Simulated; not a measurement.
The compound is EuClF (P4/nmm).

```
Eu Cl F
1.0
     4.08367    0.00000    0.00000
     0.00000    4.08367    0.00000
     0.00000    0.00000    6.97853
Eu Cl F
2 2 2
Cartesian
  0.0000 2.0418 5.5411
  2.0418 0.0000 1.4375
  0.0000 2.0418 2.4774
  2.0418 0.0000 4.5011
  0.0000 0.0000 0.0000
  2.0418 2.0418 0.0000
```

The cell and positions are those that the Materials Project relaxed with its own functionals (PBE, PBE+U or r2SCAN), kept fixed. Spin-orbit coupling is left out unless a run names it. PAW set soft_2, made with PBE.

A constrained-RPA run (non-magnetic LDA; Eu f, bands v7 to c7, 4×4×2 mesh, medium accuracy) builds 14 functions on bands 0.60 eV wide, with 14.0 electrons in the window. The bare on-site interaction is 27.6 eV and the bare J 0.74 eV.

**Question.** What U and J survive the screening?

On the Eu f shell, U = 6.49 eV (23 % of the bare value), U′ = 5.24 eV, J = 0.58 eV.

The parent state is non-magnetic and the interaction static (zero frequency); U depends on the window and the orbitals, so it belongs to this model alone.

The run (SCF and constrained RPA, LDA, EuClF, 6 atoms, k-mesh 8×8×4, cutoff 420 eV, screening k-mesh 4×4×2) took 17 min on 4 threads of Arm Neoverse V1, shared host.

[Paths, hosts, dates, memory and timing lines, banners, echoed tables and standing remarks are left out of the program output.]

[Logs are printed without paths, hosts, clocks, repeated set-up lines and the standing remarks that a program may print on its own settings, such as how far it seeks lower states.]

[Runs of the session that timed out or met a known fault of the program may be left out.]

[Hosts, paths, dates, database ids (printed as entryN), source tags and the programs' standing remarks are cut or masked in the printed files.]
